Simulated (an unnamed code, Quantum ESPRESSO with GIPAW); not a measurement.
# Reading a 31P spectrum of NbPO5

A crystal of composition NbPO5 (one database entry, not always the ambient form) has the 31P spectrum and parameters below, calculated by GIPAW (PBEsol; shifts against H3PO4 85%, scatter of the reference line 1 ppm; spans on the shift scale).

Simulated spectrum, 31P MAS at 10 kHz, 9.4 T (162.2 MHz), lines broadened by 1.2 ppm; rigid lattice, with dipolar and J couplings left out: a single narrow line at -29.4 ppm.

| line | δ_iso (ppm) | relative area | span (ppm) | skew |
| --- | --- | --- | --- | --- |
| A | -29.4 | 1 | 5.1 | 1.00 |

Q: What surrounds each P site, and how symmetric is it?

A: skew ±1 point to an axis of order three or more.  The structure behind these values (space group P4/nmm; other structures could give like values):

| line | surroundings | neighbours | bonds (Å) | site symmetry |
| --- | --- | --- | --- | --- |
| A | PO4, Q0 | 4 | 1.536 | -4m2 |

Wall times in the study that this comes from, which may hold more runs than are used here (PBEsol, NbPO5, 14 atoms, k-mesh 4×4×6, cutoff 55 Ry), all on 4 MPI ranks of Arm Neoverse V1, shared host:

| program | run | wall time |
| --- | --- | --- |
| Quantum ESPRESSO's pw.x | SCF | 4.7 min |
| Quantum ESPRESSO's gipaw.x | NMR shieldings | 17 min |

Each time is that of one step. Some steps read the files of earlier runs, which need not all be listed here.

[Hosts, paths, dates, database ids (printed as entryN), source tags and the programs' standing remarks are cut or masked in the printed files.]

[This study's Quantum ESPRESSO runs used a patched development version (8.0dev).]
